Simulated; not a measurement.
# Charge state −1 of Pb_Ac in AcCl3 (P6_3/m)

Aim: the structure, spin and electronic states of Pb_Ac in AcCl3 (P6_3/m) with charge −1. The model is a cell of 48 host atoms with 1 Ac taken out and 1 Pb put in.

Method: plane-wave PAW DFT, r2SCAN; relaxation and single points of a defect supercell at fixed charge in a uniform background.

## (1) The structure

The cell holds 48 atoms: 11 Ac, 36 Cl and 1 Pb. Cell: a = 13.349 Å, b = 13.349 Å, c = 9.138 Å, α = 90.0°, β = 90.0°, γ = 120.0°. It derives from AcCl3 (space group P6_3/m). Nearest the centre at fractional (0.333, 0.333, 0.625): Pb29 at 0.00 Å, Cl34 at 3.04 Å, Cl47 at 3.04 Å, Cl37 at 3.04 Å, Cl40 at 3.05 Å, Cl16 at 3.05 Å, Cl44 at 3.05 Å, Cl20 at 3.05 Å. The cell carries charge −1.

Coordinates:

```xyz
48
Lattice="11.5605 6.6745 0.0000 -11.5605 6.6745 0.0000 0.0000 0.0000 9.1380" Properties=species:S:1:pos:R:3 pbc="T T T"
Ac   -3.8535    2.2248    3.4267
Ac    3.8535    2.2248    3.4267
Ac    0.0000    8.8993    3.4267
Ac   -7.7070    4.4497    1.1422
Ac    0.0000    4.4497    1.1422
Ac    7.7070    4.4497    1.1422
Cl   -5.6900    4.6468    3.4267
Cl    2.0171    4.6468    3.4267
Cl   -1.8365   11.3213    3.4267
Cl   -3.0158    4.0702    1.1422
Cl    4.6913    4.0702    1.1422
Cl    0.8378   10.7447    1.1422
Cl    1.8365    2.0276    1.1422
Cl   -2.0171    8.7021    1.1422
Cl    5.6900    8.7021    1.1422
Cl   -0.8378    2.6042    3.4267
Cl   -4.6913    9.2787    3.4267
Cl    3.0158    9.2787    3.4267
Cl   -8.8863    6.0979    3.4267
Cl   -1.1793    6.0979    3.4267
Cl    6.5277    6.0979    3.4267
Cl   -6.5277    7.2511    1.1422
Cl    1.1793    7.2511    1.1422
Cl    8.8863    7.2511    1.1422
Ac   -3.8535    2.2248    7.9957
Ac    3.8535    2.2248    7.9957
Ac    0.0000    8.8993    7.9957
Ac   -7.7070    4.4497    5.7112
Pb    0.0000    4.4497    5.7112
Ac    7.7070    4.4497    5.7112
Cl   -5.6900    4.6468    7.9957
Cl    2.0171    4.6468    7.9957
Cl   -1.8365   11.3213    7.9957
Cl   -3.0158    4.0702    5.7112
Cl    4.6913    4.0702    5.7112
Cl    0.8378   10.7447    5.7112
Cl    1.8365    2.0276    5.7112
Cl   -2.0171    8.7021    5.7112
Cl    5.6900    8.7021    5.7112
Cl   -0.8378    2.6042    7.9957
Cl   -4.6913    9.2787    7.9957
Cl    3.0158    9.2787    7.9957
Cl   -8.8863    6.0979    7.9957
Cl   -1.1793    6.0979    7.9957
Cl    6.5277    6.0979    7.9957
Cl   -6.5277    7.2511    5.7112
Cl    1.1793    7.2511    5.7112
Cl    8.8863    7.2511    5.7112
```

Known beforehand: the electronic dielectric constant, (3.43, 3.43, 3.72), and the static one, (7.27, 7.27, 9.66), from a response run on this crystal (DFPT, PBEsol) at that run's own cell.

The cell's shortest repeat is 9.1 Å.

## (2) Relaxing the atoms, r2SCAN

Each atom starts 0.05 Å or so off its site in a random direction: a symmetric start keeps its symmetry, and would miss off-centre moves and Jahn–Teller distortions. Forces are taken at one point at (¼, ¼, ¼). The cell holds 1 electron more than the neutral one, with a uniform background that keeps it neutral on the whole.

Input file qm1.relax/input.yaml:

```yaml
crystal:
  lattice:
    - [11.56053824, 6.67447992, 0.0]
    - [-11.56053829, 6.67447984, 0.0]
    - [0.0, 0.0, 4.56897723]
  atoms:
    - { symbol: Ac, position: [0.0, 0.33333333, 0.75] }
    - { symbol: Ac, position: [0.33333333, 0.0, 0.75] }
    - { symbol: Ac, position: [0.66666667, 0.66666667, 0.75] }
    - { symbol: Ac, position: [0.0, 0.66666667, 0.25] }
    - { symbol: Ac, position: [0.33333333, 0.33333333, 0.25] }
    - { symbol: Ac, position: [0.66666667, 0.0, 0.25] }
    - { symbol: Cl, position: [0.10201087, 0.59420012, 0.75] }
    - { symbol: Cl, position: [0.43534421, 0.26086679, 0.75] }
    - { symbol: Cl, position: [0.76867754, 0.92753346, 0.75] }
    - { symbol: Cl, position: [0.17447742, 0.43534421, 0.25] }
    - { symbol: Cl, position: [0.50781075, 0.10201087, 0.25] }
    - { symbol: Cl, position: [0.84114408, 0.76867754, 0.25] }
    - { symbol: Cl, position: [0.23132246, 0.07246654, 0.25] }
    - { symbol: Cl, position: [0.56465579, 0.73913321, 0.25] }
    - { symbol: Cl, position: [0.89798913, 0.40579988, 0.25] }
    - { symbol: Cl, position: [0.15885592, 0.23132246, 0.75] }
    - { symbol: Cl, position: [0.49218925, 0.89798913, 0.75] }
    - { symbol: Cl, position: [0.82552258, 0.56465579, 0.75] }
    - { symbol: Cl, position: [0.07246654, 0.84114408, 0.75] }
    - { symbol: Cl, position: [0.40579988, 0.50781075, 0.75] }
    - { symbol: Cl, position: [0.73913321, 0.17447742, 0.75] }
    - { symbol: Cl, position: [0.26086679, 0.82552258, 0.25] }
    - { symbol: Cl, position: [0.59420012, 0.49218925, 0.25] }
    - { symbol: Cl, position: [0.92753346, 0.15885592, 0.25] }
  supercell: [1, 1, 2]
  defects: [{ substitution: { at: 28, symbol: Pb } }]
total_charge: -1
basis:
  ecutwfc: 500
  xc_grid: 2
hamiltonian:
  xc: r2scan
kpoints:
  mp_grid: { grid: [1, 1, 1], shift: [0.25, 0.25, 0.25] }
scf:
  occupations: { method: fixed }
  max_iter: 60
output:
  forces: true
  charged_corrections: { epsilon: [3.43, 3.43, 3.72], static_epsilon: [7.27, 7.27, 9.66] }
relax:
  f_tol: 0.02
  max_steps: 80
  random_displacement: { amplitude: 0.05, seed: 9763 }
checkpoint:
  write: "../qm1.relax.run"
  compress: false
  write_wavefunctions: true
  write_every: 100000
```

Started as:

```
> dft run input.yaml --threads 4 --pin off --max-ram 7536MiB --backend cpu --events-out ev --progress --plain --runs-dir out
```

Numbers of over 12 decimals in the logs are rounded to 6 here.

What it wrote:

```text
[... repeated set-up lines and file paths are left out, and long positions are rounded to six places ...]
Warning: basis.ecutwfc = 500 eV is below the records' recommended 590 eV, and the density's cutoff is lower with it unless basis.ecutrho_ratio is high enough to keep the records' density cutoff: compare with a run at a higher cutoff
Engine: dft, aarch64-unknown-linux-gnu
Pseudopotentials: kind: paw
Pseudopotential: Ac, paw, valence charge 21, recommended cutoff 590 eV (normal), Ac.paw
Pseudopotential: Cl, paw, valence charge 7, recommended cutoff 500 eV (meta_gga), Cl.paw
Pseudopotential: Pb, paw, valence charge 14, recommended cutoff 500 eV (meta_gga), Pb.paw
Functional definition: r2SCAN
  parameter k0 = 0.174
  parameter k1 = 0.065
  parameter a1 = 4.9479
  exchange = r2scan_x(k0 = k0, k1 = k1, a1 = a1)
  correlation = r2scan_c
Crystal: 48 atoms, lattice volume = 1410.180 Å³
Basis set: ecut = 500 eV, 35895 PW (Γ), exchange–correlation on 240×240×150 points (8 copies of the dense FFT grid, shifted against one another)
Bands: 299, of which v1, the nominal top of the filled ones, is band 249 counted from 1 (248 counted from 0)
Symmetry: 1 space group operations
k-points: 1
Non-local potential: Ac, projectors of the file, l = 0: 3, l = 1: 3, l = 2: 3, l = 3: 3
Non-local potential: Cl, projectors of the file, l = 0: 2, l = 1: 2, l = 2: 2
Non-local potential: Pb, projectors of the file, l = 0: 2, l = 1: 2, l = 2: 2, l = 3: 2
PAW form: soft (Blöchl's): semilocal exchange-correlation on the pseudo side does not see the compensation charge
PAW frozen core: Ac, regenerated for the run's functional (the file was generated under x = pbe(κ = 0.804, μ = 0.219515), c = pbe(β = 0.066725))
PAW frozen core: Cl, regenerated for the run's functional (the file was generated under x = pbe(κ = 0.804, μ = 0.219515), c = pbe(β = 0.066725))
PAW frozen core: Pb, regenerated for the run's functional (the file was generated under x = pbe(κ = 0.804, μ = 0.219515), c = pbe(β = 0.066725))
PAW one-centre angular grid: Ac, 590 points (default); XC on 224 Gauss nodes
PAW one-centre angular grid: Cl, 302 points (default); XC on 160 Gauss nodes
PAW one-centre angular grid: Pb, 590 points (default); XC on 160 Gauss nodes
Initial density: superposition of atomic densities (chi_scale 0.1, normalization cell, long waves kept (reshape's long-wave potential 0.51 eV rms))
Initial wavefunctions: pseudopotential atomic-orbital guess
Functional: x = r2scan, c = r2scan; τ floored in thin density (d = 2e-4 eV/Å³)
SCF iter   1: F=—  HF=-227560.144485 eV  |F-HF|=—  |Δ(HF+E_count)|=         —  Δρ=5.67e-2  dr2=1.37e2  dr2_τ=1.44e0  ethr=3.10e-3  ⟨swp⟩=9.0  Hψ=1335  notcnv=0  defer=50
preconditioner: auto → Resta (q_TF=auto, 2.294 Å⁻¹)  ε∞=3.7  [insulator: Δε(μ)=1.361 eV  Ē_g=11.600 eV  n_scr=282 (ndim 8)  ℏωp=18.9 eV  f_vac=0.095  ε∞_Penn≈3.7]
SCF iter   2: F=—  HF=-227526.537052 eV  |F-HF|=—  |Δ(HF+E_count)|=    3.36e1  Δρ=1.73e-2  dr2=1.13e1  dr2_τ=1.09e0  ethr=3.10e-3  ⟨swp⟩=11.0  Hψ=1539  notcnv=0  defer=48
SCF iter   3: F=—  HF=-227523.584666 eV  |F-HF|=—  |Δ(HF+E_count)|=    2.95e0  Δρ=7.39e-3  dr2=1.60e0  dr2_τ=6.77e-2  ethr=2.26e-3  ⟨swp⟩=6.0  Hψ=543  notcnv=0  defer=48
SCF iter   4: F=—  HF=-227523.227465 eV  |F-HF|=—  |Δ(HF+E_count)|=   3.57e-1  Δρ=1.61e-3  dr2=5.79e-2  dr2_τ=5.54e-3  ethr=3.22e-4  ⟨swp⟩=8.0  Hψ=507  notcnv=0  defer=50
SCF iter   5: F=—  HF=-227523.247955 eV  |F-HF|=—  |Δ(HF+E_count)|=   2.05e-2  Δρ=5.39e-4  dr2=6.96e-3  dr2_τ=2.29e-4  ethr=1.16e-5  ⟨swp⟩=9.0  Hψ=497  notcnv=0  defer=48
SCF iter   6: F=—  HF=-227523.253312 eV  |F-HF|=—  |Δ(HF+E_count)|=   5.36e-3  Δρ=1.07e-4  dr2=3.84e-4  dr2_τ=1.55e-5  ethr=1.40e-6  ⟨swp⟩=7.0  Hψ=419  notcnv=0  defer=48
SCF iter   7: F=—  HF=-227523.253912 eV  |F-HF|=—  |Δ(HF+E_count)|=   6.00e-4  Δρ=4.06e-5  dr2=5.41e-5  dr2_τ=2.92e-6  ethr=7.71e-8  ⟨swp⟩=2.0  Hψ=363  notcnv=0  defer=48
SCF iter   8: F=-227523.253984 eV  HF=-227523.253981 eV  |F-HF|=3.77e-6  |Δ(HF+E_count)|=   6.85e-5  Δρ=1.17e-5  dr2=4.03e-6  dr2_τ=1.95e-7  ethr=2.01e-9  ⟨swp⟩=5.0  Hψ=1128  notcnv=0
SCF 1 converged in 8 iterations: F = -227523.253984 eV  dr2 = 4.03e-6
  greatest PAW one-centre occupation: 0.994 electrons in one spin orbital (limit 2), on the Ac atom at site 26 (counted from 0), in its partial waves of l = 2
relax step   1: F+E_penalty+E_count = -227523.25398448 eV  Δ(F+E_penalty+E_count) = +0.000e0 eV  max|allowed force component| = 8.921e-1 eV/Å  Δτ_max = 0.0000 Å  (8 SCF iters, dr2 threshold 1.00e-5 eV, accepted)
[... the SCF cycles and remarks between the steps are left out from here to the last step ...]
relax step   2: F+E_penalty+E_count = -227523.37629050 eV  Δ(F+E_penalty+E_count) = -1.223e-1 eV  max|allowed force component| = 1.111e0 eV/Å  Δτ_max = 0.1980 Å  (7 SCF iters, dr2 threshold 4.97e-5 eV, accepted)
relax step   3: F+E_penalty+E_count = -227523.67462409 eV  Δ(F+E_penalty+E_count) = -2.983e-1 eV  max|allowed force component| = 8.178e-2 eV/Å  Δτ_max = 0.1122 Å  (6 SCF iters, dr2 threshold 7.72e-5 eV, accepted)
relax step   4: F+E_penalty+E_count = -227523.67865742 eV  Δ(F+E_penalty+E_count) = -4.033e-3 eV  max|allowed force component| = 1.058e-2 eV/Å  Δτ_max = 0.0218 Å  (6 SCF iters, dr2 threshold 4.18e-7 eV, accepted)
iter 1 solved again at ethr=1.60e-11 eV; its pass at ethr=3.10e-3 eV (dr2=7.99e-8 eV) is discarded
SCF iter   1: F=—  HF=-227523.678657 eV  |F-HF|=—  |Δ(HF+E_count)|=         —  Δρ=1.86e-6  dr2=7.99e-8  dr2_τ=5.85e-9  ethr=1.60e-11  ⟨swp⟩=1.0  Hψ=780  notcnv=0  defer=47
SCF iter   2: F=-227523.678657 eV  HF=-227523.678657 eV  |F-HF|=3.10e-8  |Δ(HF+E_count)|=   2.64e-8  Δρ=9.59e-7  dr2=2.42e-8  dr2_τ=6.36e-10  ethr=1.60e-11  ⟨swp⟩=3.0  Hψ=743  notcnv=0
SCF 5 converged in 2 iterations: F = -227523.678657 eV  dr2 = 2.42e-8
relax step   5: F+E_penalty+E_count = -227523.67865745 eV  Δ(F+E_penalty+E_count) = -2.104e-8 eV  max|allowed force component| = 1.061e-2 eV/Å  Δτ_max = 0.0000 Å  (2 SCF iters, accepted)
NSCF: frozen V_eff on 1 k-points
the band table was solved once a step of the walk had ended and its energy, with any forces and stress, was formed, with the checks that follow a solve (1639 applications of the Hamiltonian). They found nothing against the state; [...]
iter 1 solved again at ethr=4.87e-12 eV; its pass at ethr=3.10e-3 eV (dr2=2.42e-8 eV) is discarded
SCF iter   1: F=—  HF=-227523.678657 eV  |F-HF|=—  |Δ(HF+E_count)|=         —  Δρ=9.59e-7  dr2=2.42e-8  dr2_τ=6.35e-10  ethr=4.87e-12  ⟨swp⟩=2.0  Hψ=1064  notcnv=0
SCF iter   2: F=-227523.678657 eV  HF=-227523.678657 eV  |F-HF|=1.65e-8  |Δ(HF+E_count)|=   1.74e-8  Δρ=6.24e-7  dr2=1.14e-8  dr2_τ=1.78e-10  ethr=4.86e-12  ⟨swp⟩=3.0  Hψ=656  notcnv=0
SCF 6 converged in 2 iterations: F = -227523.678657 eV  dr2 = 1.14e-8
NSCF: frozen V_eff on 1 k-points
the band table was solved once a step of the walk had ended and its energy, with any forces and stress, was formed, with the checks that follow a solve (1126 applications of the Hamiltonian). They found nothing against the state; [...]
SCF converged after 2 iterations
Free energy (F): -227523.678657 eV
Harris-Foulkes:  -227523.678657 eV  (|F-HF|=1.65e-8)
Internal energy: -227523.678657 eV  (E = F + TS)
E sigma→0 (E₀):  -227523.678657 eV
Fermi energy:    3.991628 eV
--- Per-component energies (eV) ---
  E_band       = -9143.249617
  E_kinetic    = 10445.903747
  E_local      = -57564.728018  (includes V_loc(G=0)·N_el)
  E_nonlocal   = 8276.696806
  E_hartree    = 21030.030186
  E_xc         = -10629.856163
  E_vxc        = -7775.365765  (∫ρ·V_xc dr)
  E_paw        = -162827.083379  (= ΣΔE_a)
  E_vpaw       = -5023.162214  (= ΣTr[D̂ρ^β])
  E_aug_tail   = 0.181778  (compensation charges beyond the density's cutoff)
  E_vtau       = 437.164409  (kinetic-family band-sum trace: ∫τ·v_τ [+ j·A + Jᵃ·Aᵃ] dr)
  E_ewald      = -36254.453425
  E_core_change = -0.370189  (= ΣΔE_core)
  E_smearing   = -0.000000  (= −TS)
  E_closure    = -0.000000  (closes the sum)
  E_deformation_potential = -12.569491  (in the stress; not in F)
  Σ components = -227523.678657   (vs F -227523.678657, Δ=0.00e0)
--- Forces (eV/Å), atoms counted from 1 ---
  atom   1  Ac    -0.00526921    -0.00210611    -0.00313067
  atom   2  Ac     0.00238688    -0.00625999     0.00106614
  [... 5 atoms left out ...]
  atom   8  Cl     0.00354029     0.00570462    -0.00422406
  [... 7 atoms left out ...]
  atom  16  Cl    -0.00104758    -0.00420913    -0.00682032
  [... 3 atoms left out ...]
  atom  20  Cl    -0.00986858    -0.00002618    -0.00793189
  [... 8 atoms left out ...]
  atom  29  Pb     0.00268288     0.00058677    -0.00306462
  [... 2 atoms left out ...]
  atom  32  Cl     0.00094462    -0.00020152     0.00802880
  [... 1 atom left out ...]
  atom  34  Cl    -0.00101326     0.00595506    -0.00236000
  [... 2 atoms left out ...]
  atom  37  Cl    -0.00060338     0.00474986     0.00128565
  [... 2 atoms left out ...]
  atom  40  Cl    -0.00321036    -0.00138662     0.00568749
  [... 3 atoms left out ...]
  atom  44  Cl    -0.00513700     0.00367939     0.00520162
  [... 2 atoms left out ...]
  atom  47  Cl     0.00271569    -0.00101032    -0.00107849
  [... 1 atom left out ...]
  max |Σ_I F_I| component: 1.12e-4 eV/Å
--- Charged-cell corrections in eV (Makov–Payne, q = -1.000 e, ε = [7.270, 7.270, 9.660]) ---
  F (periodic)     = -227523.678657  (uncorrected; the corrections below are reported, never added to it)
  E_corr1          = +0.214096  (monopole, q²α_M/2ε̄L, of the cell on which ε is isotropic)
  F Makov-Payne    = -227523.464562  (F + E_corr1; no measured alignment; for a localised charge, not one spread in a band: unchecked)
  no potential alignment in this run, which stands beside a crystal: run the host's input off dft write-host-input, and read the two finished runs by dft place-levels (neither reads a slab, a wire or a sheet, whose cell leaves a vacuum)
--- Band table (eV) ---
  k-point 0: bands = ["-69.6653", "-69.6653", "-69.6600", "-69.6587", [... 291 left out ...] "11.4914", "11.5375", "11.5708", "11.6186"]
--- Relaxed structure (5 steps of the walk, 5 accepted, 0 SCFs on fresh bases) ---
  F+E_penalty+E_count = -227523.67865745 eV   max|allowed force component| = 1.061e-2 eV/Å
  atoms:
    - { symbol: Ac, position: [0.003803, 0.333376, 0.376650] }
    - { symbol: Ac, position: [0.333039, 0.003778, 0.376610] }
    [... 5 atoms left out ...]
    - { symbol: Cl, position: [0.434841, 0.259437, 0.371924] }
    [... 7 atoms left out ...]
    - { symbol: Cl, position: [0.157648, 0.231460, 0.371916] }
    [... 3 atoms left out ...]
    - { symbol: Cl, position: [0.407058, 0.508625, 0.372012] }
    [... 8 atoms left out ...]
    - { symbol: Pb, position: [0.332926, 0.332926, 0.625767] }
    [... 2 atoms left out ...]
    - { symbol: Cl, position: [0.434901, 0.259473, 0.878687] }
    [... 1 atom left out ...]
    - { symbol: Cl, position: [0.172249, 0.435142, 0.625416] }
    [... 2 atoms left out ...]
    - { symbol: Cl, position: [0.230980, 0.070187, 0.625366] }
    [... 2 atoms left out ...]
    - { symbol: Cl, position: [0.157650, 0.231395, 0.878837] }
    [... 3 atoms left out ...]
    - { symbol: Cl, position: [0.406899, 0.508612, 0.878827] }
    [... 2 atoms left out ...]
    - { symbol: Cl, position: [0.596102, 0.494068, 0.625313] }
    [... 1 atom left out ...]
```

It took 4.3 min on 4 threads of Arm Neoverse V1, shared host; peak memory 5 GiB.

The steps of the relaxation:

```csv
step,energy less that of the first step (eV),largest force component (eV/Å)
1,0.0000,0.8921
2,-0.1223,1.1112
3,-0.4206,0.0818
4,-0.4247,0.0106
5,-0.4247,0.0106
```

The atoms that moved most (Å, from the sites as typed, ahead of the random displacement, the mean shift of all atoms taken out):

```
atom      dx      dy      dz  length
 Ac2  -0.047   0.025   0.012   0.054
Ac27   0.004  -0.052  -0.013   0.054
 Ac3   0.003  -0.053   0.011   0.054
Ac26  -0.047   0.023  -0.012   0.053
 Ac1   0.044   0.028   0.012   0.053
Ac25   0.042   0.029  -0.013   0.053
Cl40  -0.014  -0.006   0.032   0.036
Cl44   0.004   0.015   0.032   0.035
```

The largest force component ends at 0.0106 eV/Å, within the tolerance of 0.02 eV/Å. The energy fell by 0.42 eV, counted from the randomly displaced start.

Neighbours of Pb29 at the end:

| atom | distance (Å) |
| --- | --- |
| Cl37 | 3.063 |
| Cl34 | 3.064 |
| Cl47 | 3.068 |
| Cl40 | 3.080 |
| Cl32 | 3.081 |
| Cl44 | 3.083 |
| Cl16 | 3.086 |
| Cl8 | 3.087 |
| Cl20 | 3.088 |

[end of part 1 of 2]

[Logs are printed without paths, hosts, clocks, repeated set-up lines and the standing remarks that a program may print on its own settings, such as how far it seeks lower states.]

[Hosts, paths, dates, database ids (printed as entryN), source tags and the programs' standing remarks are cut or masked in the printed files.]

[A defect's name tells the site on which it was built; relaxed atoms can leave that site.]

[For some hosts the program warned that the k-mesh of the response run may be too coarse for force constants and the static dielectric constant; such warnings are not shown here.]
